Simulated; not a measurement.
## Magnetic state of Fe3Si from several starts

Does Fe3Si prefer parallel or opposed moments?

Program: an electronic-structure code. Level of theory: PBEsol; plane-wave spin-polarised DFT, collinear, default PAW files, self-consistent single point. Results are calculated unless marked as measured.

## 1. The structure

The structure is tetragonal, space group P4/mmm (No. 123). Conventional cell: a = 2.836 Å, b = 2.836 Å, c = 5.507 Å, α = 90.00°, β = 90.00°, γ = 90.00°. Nearest to Fe lie 4 Si at 2.41 Å and 5 Fe at 2.46 to 2.67 Å. Fe has 8 Fe at 2.46 Å and 2 Si at 2.75 Å nearest. Nearest to Si lie 10 Fe at 2.41 to 2.75 Å. Farther neighbours are not listed.

## 2. Run 1 (ferro +++)

The density is converged from the given moments; the state reached depends on that start.

All moments start parallel, the simplest order.

input.yaml

```yaml
crystal:
  lattice:
    - [2.835638, 0.0, 0.0]
    - [0.0, 2.835638, 0.0]
    - [0.0, 0.0, 5.507041]
  atoms:
    - { symbol: Fe, position: [0.5, 0.5, 0.757765], spin: 2.8 }
    - { symbol: Fe, position: [0.0, 0.0, 0.5], spin: 2.8 }
    - { symbol: Fe, position: [0.5, 0.5, 0.242235], spin: 2.8 }
    - { symbol: Si, position: [0.0, 0.0, 0.0] }
magnetization:
  spin_polarized: true
kpoints:
  mp_grid: { grid: [12, 12, 6] }
hamiltonian:
  xc: pbesol
scf:
  occupations: { method: fermi_dirac, width: 0.1 }
  lower_state_search: "off"
checkpoint:
  write: ground.run
  compress: false
  write_wavefunctions: false
  write_every: 100000
```

On the command line:

```
$ dft run input.yaml --threads 4 --pin off --max-ram 8192MiB --backend cpu --events-out ev --progress --plain --runs-dir out
```

Numbers of over 12 decimals in the logs are rounded to 6 here.

What it wrote:

```text
Engine: dft, aarch64-unknown-linux-gnu
Pseudopotentials: kind: paw
Pseudopotential: Fe, paw, valence charge 16, recommended cutoff 420 eV (normal), Fe.paw
Pseudopotential: Si, paw, valence charge 4, recommended cutoff 420 eV (normal), Si.paw
Functional definition: PBEsol
  exchange = pbesol_x
  correlation = pbesol_c
Crystal: 4 atoms, lattice volume = 44.281 Å³
Basis set: ecut = 420 eV, 871 PW (Γ)
Bands: 37, of which v1, the nominal top of the filled ones, is band 26 counted from 1 (25 counted from 0)
Symmetry: 16 space group operations
Space group: P4/mmm (ITA 123), of the structure as read, at distance tolerance 3.5e-5 Å
Magnetic group: BNS 123.339 (UNI 999), of the structure as read, at distance tolerance 3.5e-5 Å
k-points: 112 of 864
Non-local potential: Fe, projectors of the file, l = 0: 3, l = 1: 2, l = 2: 3, l = 3: 1
Non-local potential: Si, projectors of the file, l = 0: 2, l = 1: 2, l = 2: 2
PAW form: soft (Blöchl's): semilocal exchange-correlation on the pseudo side does not see the compensation charge
PAW frozen core: Fe, regenerated for the run's functional, and the local potential with it (the file was generated under x = pbe(κ = 0.804, μ = 0.219515), c = pbe(β = 0.066725))
PAW frozen core: Si, regenerated for the run's functional, and the local potential with it (the file was generated under x = pbe(κ = 0.804, μ = 0.219515), c = pbe(β = 0.066725))
PAW one-centre angular grid: Fe, 590 points (default); XC on 64 Gauss nodes
PAW one-centre angular grid: Si, 110 points (default); XC on 64 Gauss nodes
Initial density: superposition of atomic densities (chi_scale 0.1, normalization cell)
Starting moments: Σ|m| = 8.4 μB on 3 of 4 sites
Initial wavefunctions: pseudopotential atomic-orbital guess
Functional: x = pbesol(κ = 0.804, μ = 0.123457), c = pbesol(β = 0.046)
iter 1 solved again at ethr=2.32e-3 eV; its pass at ethr=3.10e-3 eV (dr2=1.21e0 eV) is discarded
SCF iter   1: F=—  HF=-13968.818779 eV  |F-HF|=—  |Δ(HF+E_count)|=         —  Δρ=7.34e-2 (↑7.34e-2 ↓5.50e-2)  dr2=1.21e0  dr2_m=1.36e0  M=6.192 μB ∫|m|=6.475 μB  β_m=0.30  ethr=2.32e-3  ⟨swp⟩=1.0  Hψ=39928  notcnv=0
preconditioner: auto → Kerker (q_TF=auto, 2.802 Å⁻¹)  [metal: Δε(μ)=0.012 eV  Ē_g=8.349 eV  σ=0.100 eV  W_gap=0.03  n_scr=16 (ndim 8)  ℏωp=29.5 eV  f_vac=0.000  D(μ)=4.01/eV (n_scr^D=46)]
spin=Collinear: Kerker preconditioning applied to the charge; magnetization (m = ρ↑ − ρ↓) channel mixes plain (no charge-response kernel on spin).
SCF iter   2: F=—  HF=-13968.965809 eV  |F-HF|=—  |Δ(HF+E_count)|=   1.47e-1  Δρ=5.67e-2 (↑5.67e-2 ↓3.78e-2)  dr2=8.51e-1  dr2_m=7.92e-1  M=6.036 μB ∫|m|=6.370 μB  β_m=0.30  ethr=2.32e-3  ⟨swp⟩=2.0  Hψ=10424  notcnv=0
SCF iter   3: F=—  HF=-13969.061840 eV  |F-HF|=—  |Δ(HF+E_count)|=   9.60e-2  Δρ=4.88e-2 (↑4.13e-2 ↓4.88e-2)  dr2=6.24e-1  dr2_m=6.99e-1  M=5.833 μB ∫|m|=6.226 μB  β_m=0.30  ethr=1.64e-3  ⟨swp⟩=2.0  Hψ=11112  notcnv=0  defer=164
SCF iter   4: F=—  HF=-13969.027076 eV  |F-HF|=—  |Δ(HF+E_count)|=   3.48e-2  Δρ=3.35e-2 (↑3.35e-2 ↓2.78e-2)  dr2=1.66e-1  dr2_m=3.59e-1  M=5.767 μB ∫|m|=6.179 μB  β_m=0.30  ethr=1.20e-3  ⟨swp⟩=2.2  Hψ=12287  notcnv=0  defer=335
SCF iter   5: F=—  HF=-13969.073871 eV  |F-HF|=—  |Δ(HF+E_count)|=   4.68e-2  Δρ=2.86e-2 (↑2.53e-2 ↓2.86e-2)  dr2=7.00e-3  dr2_m=2.92e-1  M=5.666 μB ∫|m|=6.104 μB  β_m=0.30  ethr=3.19e-4  ⟨swp⟩=2.0  Hψ=12521  notcnv=0  defer=395
SCF iter   6: F=—  HF=-13969.112496 eV  |F-HF|=—  |Δ(HF+E_count)|=   3.86e-2  Δρ=2.55e-2 (↑2.15e-2 ↓2.55e-2)  dr2=1.22e-2  dr2_m=2.23e-1  M=5.578 μB ∫|m|=6.030 μB  β_m=0.30  ethr=1.35e-5  ⟨swp⟩=2.2  Hψ=11688  notcnv=0  defer=394
SCF iter   7: F=—  HF=-13969.138000 eV  |F-HF|=—  |Δ(HF+E_count)|=   2.55e-2  Δρ=2.04e-2 (↑1.93e-2 ↓2.04e-2)  dr2=2.85e-3  dr2_m=1.59e-1  M=5.509 μB ∫|m|=5.968 μB  β_m=0.30  ethr=1.35e-5  ⟨swp⟩=1.5  Hψ=9192  notcnv=0  defer=391
SCF iter   8: F=—  HF=-13969.156087 eV  |F-HF|=—  |Δ(HF+E_count)|=   1.81e-2  Δρ=1.73e-2 (↑1.66e-2 ↓1.73e-2)  dr2=1.47e-3  dr2_m=1.17e-1  M=5.449 μB ∫|m|=5.910 μB  β_m=0.30  ethr=5.49e-6  ⟨swp⟩=2.1  Hψ=11127  notcnv=0  defer=391
SCF iter   9: F=—  HF=-13969.168391 eV  |F-HF|=—  |Δ(HF+E_count)|=   1.23e-2  Δρ=1.46e-2 (↑1.46e-2 ↓1.46e-2)  dr2=2.35e-4  dr2_m=8.63e-2  M=5.396 μB ∫|m|=5.858 μB  β_m=0.30  ethr=2.82e-6  ⟨swp⟩=2.2  Hψ=11210  notcnv=0  defer=391
[...]
spin-set hold released at iteration 11 (site moments contracting): the magnetisation degrees of freedom join the quasi-Newton model from the next iteration; the mixer history was flushed
[...]
SCF iter  13: F=—  HF=-13969.201258 eV  |F-HF|=—  |Δ(HF+E_count)|=   1.19e-2  Δρ=1.25e-2 (↑1.25e-2 ↓6.53e-3)  dr2=1.08e-1  dr2_m=1.58e-2  M=5.210 μB ∫|m|=5.655 μB  β_m=0.13  ethr=4.51e-7  ⟨swp⟩=3.0  Hψ=18330  notcnv=0  defer=395
SCF iter  14: F=—  HF=-13969.199021 eV  |F-HF|=—  |Δ(HF+E_count)|=   2.24e-3  Δρ=7.21e-3 (↑6.46e-3 ↓7.21e-3)  dr2=6.28e-4  dr2_m=1.89e-2  M=5.146 μB ∫|m|=5.591 μB  β_m=0.35  ethr=4.51e-7  ⟨swp⟩=2.7  Hψ=16423  notcnv=0  defer=396
SCF iter  15: F=—  HF=-13969.206712 eV  |F-HF|=—  |Δ(HF+E_count)|=   7.69e-3  Δρ=3.41e-3 (↑3.41e-3 ↓3.10e-3)  dr2=1.35e-3  dr2_m=4.04e-3  M=4.981 μB ∫|m|=5.403 μB  β_m=0.48  ethr=4.51e-7  ⟨swp⟩=2.8  Hψ=15248  notcnv=0  defer=395
SCF iter  16: F=—  HF=-13969.208590 eV  |F-HF|=—  |Δ(HF+E_count)|=   1.88e-3  Δρ=1.42e-3 (↑9.08e-4 ↓1.42e-3)  dr2=1.26e-3  dr2_m=2.43e-4  M=4.859 μB ∫|m|=5.252 μB  β_m=0.74  ethr=4.51e-7  ⟨swp⟩=2.8  Hψ=15269  notcnv=0  defer=395
SCF iter  17: F=—  HF=-13969.208673 eV  |F-HF|=—  |Δ(HF+E_count)|=   8.25e-5  Δρ=1.24e-3 (↑7.66e-4 ↓1.24e-3)  dr2=1.32e-3  dr2_m=1.12e-4  M=4.851 μB ∫|m|=5.241 μB  β_m=0.87  ethr=4.51e-7  ⟨swp⟩=1.7  Hψ=9301  notcnv=0  defer=393
SCF iter  18: F=—  HF=-13969.208615 eV  |F-HF|=—  |Δ(HF+E_count)|=   5.73e-5  Δρ=3.25e-4 (↑2.35e-4 ↓3.25e-4)  dr2=1.23e-4  dr2_m=1.47e-6  M=4.845 μB ∫|m|=5.233 μB  β_m=0.93  ethr=4.51e-7  ⟨swp⟩=2.4  Hψ=12124  notcnv=0  defer=393
SCF iter  19: F=—  HF=-13969.208613 eV  |F-HF|=—  |Δ(HF+E_count)|=   2.27e-6  Δρ=2.71e-4 (↑1.73e-4 ↓2.71e-4)  dr2=8.68e-5  dr2_m=1.99e-6  M=4.844 μB ∫|m|=5.231 μB  β_m=0.97  ethr=2.37e-7  ⟨swp⟩=1.0  Hψ=7909  notcnv=0  defer=392
SCF iter  20: F=—  HF=-13969.208607 eV  |F-HF|=—  |Δ(HF+E_count)|=   6.04e-6  Δρ=2.90e-5 (↑2.90e-5 ↓2.38e-5)  dr2=7.69e-7  dr2_m=8.58e-8  M=4.843 μB ∫|m|=5.230 μB  β_m=0.98  ethr=1.67e-7  ⟨swp⟩=1.0  Hψ=7892  notcnv=0  defer=392
SCF iter  21: F=—  HF=-13969.208607 eV  |F-HF|=—  |Δ(HF+E_count)|=   3.03e-8  Δρ=1.61e-5 (↑1.15e-5 ↓1.61e-5)  dr2=3.23e-7  dr2_m=7.49e-9  M=4.843 μB ∫|m|=5.230 μB  β_m=0.87  ethr=1.48e-9  ⟨swp⟩=1.5  Hψ=8196  notcnv=0  defer=392
SCF iter  22: F=-13969.208607 eV  HF=-13969.208607 eV  |F-HF|=1.18e-9  |Δ(HF+E_count)|=   2.03e-8  Δρ=1.84e-6 (↑1.84e-6 ↓5.89e-7)  dr2=1.42e-9  dr2_m=3.22e-10  M=4.843 μB ∫|m|=5.230 μB  ethr=1.92e-10  ⟨swp⟩=1.0  Hψ=17081  notcnv=0
SCF 1 converged in 22 iterations: F = -13969.208607 eV  dr2 = 1.42e-9
  greatest PAW one-centre occupation: 1.002 electrons in one spin orbital (limit 2), on the Fe atom at site 1 (counted from 0), in its partial waves of l = 1
SCF converged after 22 iterations
Magnetization: 4.8428 μB (28.4214 up, 23.5786 down)
Absolute magnetization: 5.2302 μB (∫|ρ↑−ρ↓|, with the PAW one-centre terms)
Spin contamination: 0.0902 ħ² per cell (⟨S²⟩ above its minimum at these occupations)
Per-site moments (μB) at R_I (Å): [(1.182704, 0.993429), (2.613297, 1.013396), (1.182704, 0.993429), (-0.054930, 0.993429)]
Free energy (F): -13969.208607 eV
Harris-Foulkes:  -13969.208607 eV  (|F-HF|=1.18e-9)
Internal energy: -13969.085014 eV  (E = F + TS)
E sigma→0 (E₀):  -13969.146811 eV
Entropy (-TS):   -0.123593 eV (-30.898 meV/atom)
Fermi energy:    17.840899 eV
--- Per-component energies (eV) ---
  E_band       = -621.979006
  E_kinetic    = 1104.991734
  E_local      = -7243.240504  (includes V_loc(G=0)·N_el)
  E_nonlocal   = 679.995051
  E_hartree    = 3117.986667
  E_xc         = -410.360193
  E_vxc        = -506.898838  (∫ρ·V_xc dr)
  E_paw        = -4502.289750  (= ΣΔE_a)
  E_vpaw       = -892.805377  (= ΣTr[D̂ρ^β])
  E_aug_tail   = 0.002540  (compensation charges beyond the density's cutoff)
  E_ewald      = -6716.739724
  E_core_change = 0.569166  (= ΣΔE_core)
  E_smearing   = -0.123593  (= −TS)
  E_closure    = 0.000000  (closes the sum)
  Σ components = -13969.208607   (vs F -13969.208607, Δ=0.00e0)
```

Run time: 10 s. Hardware: 4 threads of Arm Neoverse V1, shared host; peak memory 0.51 GiB; 37 s of CPU time.

Site moment by atom:

```csv
atom,site moment (μB)
Fe1,1.18
Fe2,2.61
Fe3,1.18
Si4,-0.05
```

The run ends ferromagnetic, with moments up to 2.61 μB.

## 3. Run 2 (ferri +−+)

Now an order with opposed moments, at the same cutoff and smearing.

input.yaml: that of step 2 with these lines changed.

```diff
@@ -7,3 +7,3 @@
     - { symbol: Fe, position: [0.5, 0.5, 0.757765], spin: 2.8 }
-    - { symbol: Fe, position: [0.0, 0.0, 0.5], spin: 2.8 }
+    - { symbol: Fe, position: [0.0, 0.0, 0.5], spin: -2.8 }
     - { symbol: Fe, position: [0.5, 0.5, 0.242235], spin: 2.8 }
```

What it wrote:

```text
[...]
Crystal: 4 atoms, lattice volume = 44.281 Å³
Basis set: ecut = 420 eV, 871 PW (Γ)
Bands: 37, of which v1, the nominal top of the filled ones, is band 26 counted from 1 (25 counted from 0)
Symmetry: 16 space group operations
[...]
k-points: 112 of 864
[...]
Starting moments: Σ|m| = 8.4 μB on 3 of 4 sites
[...]
SCF iter   1: F=—  HF=-13968.039155 eV  |F-HF|=—  |Δ(HF+E_count)|=         —  Δρ=8.40e-2 (↑8.13e-2 ↓8.40e-2)  dr2=1.92e0  dr2_m=2.21e0  M=1.075 μB ∫|m|=5.997 μB  β_m=0.30  ethr=3.10e-3  ⟨swp⟩=4.9  Hψ=29248  notcnv=0  defer=29
[...]
SCF iter  23: F=—  HF=-13968.994372 eV  |F-HF|=—  |Δ(HF+E_count)|=   1.91e-3  Δρ=1.96e-2 (↑1.55e-2 ↓1.96e-2)  dr2=2.71e-1  dr2_m=6.10e-2  M=-3.733 μB ∫|m|=3.837 μB  β_m=0.30  ethr=3.37e-6  ⟨swp⟩=2.0  Hψ=14269  notcnv=0  defer=372
[...]
spin-set hold released at iteration 23 (site moments' squared step at or under half its running peak, from the soft ceiling on): the magnetisation degrees of freedom join the quasi-Newton model from the next iteration; the mixer history was flushed
SCF iter  24: F=—  HF=-13969.066634 eV  |F-HF|=—  |Δ(HF+E_count)|=   7.23e-2  Δρ=3.04e-2 (↑3.04e-2 ↓8.73e-3)  dr2=4.66e-1  dr2_m=7.90e-2  M=-3.627 μB ∫|m|=3.754 μB  β_m=0.35  ethr=3.37e-6  ⟨swp⟩=2.8  Hψ=17877  notcnv=0  defer=373
[...]
SCF iter  38: F=-13969.208607 eV  HF=-13969.208607 eV  |F-HF|=4.00e-10  |Δ(HF+E_count)|=   1.81e-8  Δρ=9.99e-7 (↑9.99e-7 ↓9.83e-7)  dr2=9.06e-10  dr2_m=2.56e-10  M=-4.843 μB ∫|m|=5.229 μB  ethr=1.92e-10  ⟨swp⟩=1.5  Hψ=17489  notcnv=0
SCF 1 converged in 38 iterations: F = -13969.208607 eV  dr2 = 9.06e-10
[...]
SCF converged after 38 iterations
Magnetization: -4.8428 μB (23.5786 up, 28.4214 down)
Absolute magnetization: 5.2302 μB (∫|ρ↑−ρ↓|, with the PAW one-centre terms)
[...]
Per-site moments (μB) at R_I (Å): [(-1.182689, 0.993429), (-2.613297, 1.013396), (-1.182689, 0.993429), (0.054929, 0.993429)]
Free energy (F): -13969.208607 eV
[...]
Internal energy: -13969.085013 eV  (E = F + TS)
E sigma→0 (E₀):  -13969.146810 eV
Entropy (-TS):   -0.123594 eV (-30.898 meV/atom)
Fermi energy:    17.840880 eV
[...]
```

It took 15 s on 4 threads; peak memory 0.53 GiB; 58 s of CPU time.

Site moment by atom:

```csv
atom,site moment (μB)
Fe1,-1.18
Fe2,-2.61
Fe3,-1.18
Si4,0.05
```

The run ends ferromagnetic, with moments up to 2.61 μB; some typed moments turned over.

## 4. Start 3: antiferro q=(1/2,1/2,1/2) +−+−+−

Wavevectors q are in fractions of the reciprocal vectors of the first cell as typed.

This order needs a doubled cell of 8 atoms.

input.yaml, the sections that differ from step 3:

```yaml
crystal:
  lattice:
    - [5.671276, 0.0, 0.0]
    - [2.835638, 2.835638, 0.0]
    - [2.835638, 0.0, 5.507041]
  atoms:
    - { symbol: Fe, position: [0.6211175, 0.5, 0.757765], spin: 2.8 }
    - { symbol: Fe, position: [0.1211175, 0.5, 0.757765], spin: -2.8 }
    - { symbol: Fe, position: [0.75, 0.0, 0.5], spin: 2.8 }
    - { symbol: Fe, position: [0.25, 0.0, 0.5], spin: -2.8 }
    - { symbol: Fe, position: [0.8788825, 0.5, 0.242235], spin: 2.8 }
    - { symbol: Fe, position: [0.3788825, 0.5, 0.242235], spin: -2.8 }
    - { symbol: Si, position: [0.0, 0.0, 0.0] }
    - { symbol: Si, position: [0.5, 0.0, 0.0] }
kpoints:
  mp_grid: { grid: [12, 12, 12] }
# magnetization, hamiltonian, scf, checkpoint: as in step 3
```

What it wrote:

```text
[...]
Crystal: 8 atoms, lattice volume = 88.563 Å³
Basis set: ecut = 420 eV, 1727 PW (Γ)
Bands: 73, of which v1, the nominal top of the filled ones, is band 52 counted from 1 (51 counted from 0)
Symmetry: 8 space group operations
[...]
k-points: 280 of 1728
[...]
Starting moments: Σ|m| = 16.8 μB on 6 of 8 sites
[...]
Free energy (F): -27938.078118 eV
[...]
Internal energy: -27937.814526 eV  (E = F + TS)
E sigma→0 (E₀):  -27937.946322 eV
Entropy (-TS):   -0.263592 eV (-32.949 meV/atom)
Fermi energy:    17.983744 eV
[...]
[key lines of the parts left out:]
SCF converged after 26 iterations
Magnetization: 0.0000 μB (52.0000 up, 52.0000 down)
```

Wall time 72 s (4 threads); peak memory 2 GiB; 4.7 min of CPU time.

Site moment by atom:

```csv
atom,site moment (μB)
Fe1,0.00
Fe2,0.00
Fe3,2.57
Fe4,-2.57
Fe5,0.00
Fe6,0.00
Si7,0.00
Si8,0.00
```

The run ends antiferromagnetic, with moments up to 2.57 μB; some typed moments fell under 0.15 μB, 42.4 meV an atom above the first run in free energy.

[end of part 1 of 2]

[Logs and program files are shortened in this print: banners, set-up blocks, solver, clock and traceback lines can be left out without a mark of their own.]

[Logs are printed without paths, hosts, clocks, repeated set-up lines and the standing remarks that a program may print on its own settings, such as how far it seeks lower states.]

[Hosts, paths, dates, database ids (printed as entryN), source tags and the programs' standing remarks are cut or masked in the printed files.]

[Where a cell is said to come from a database of computed structures, the database is the Materials Project.]
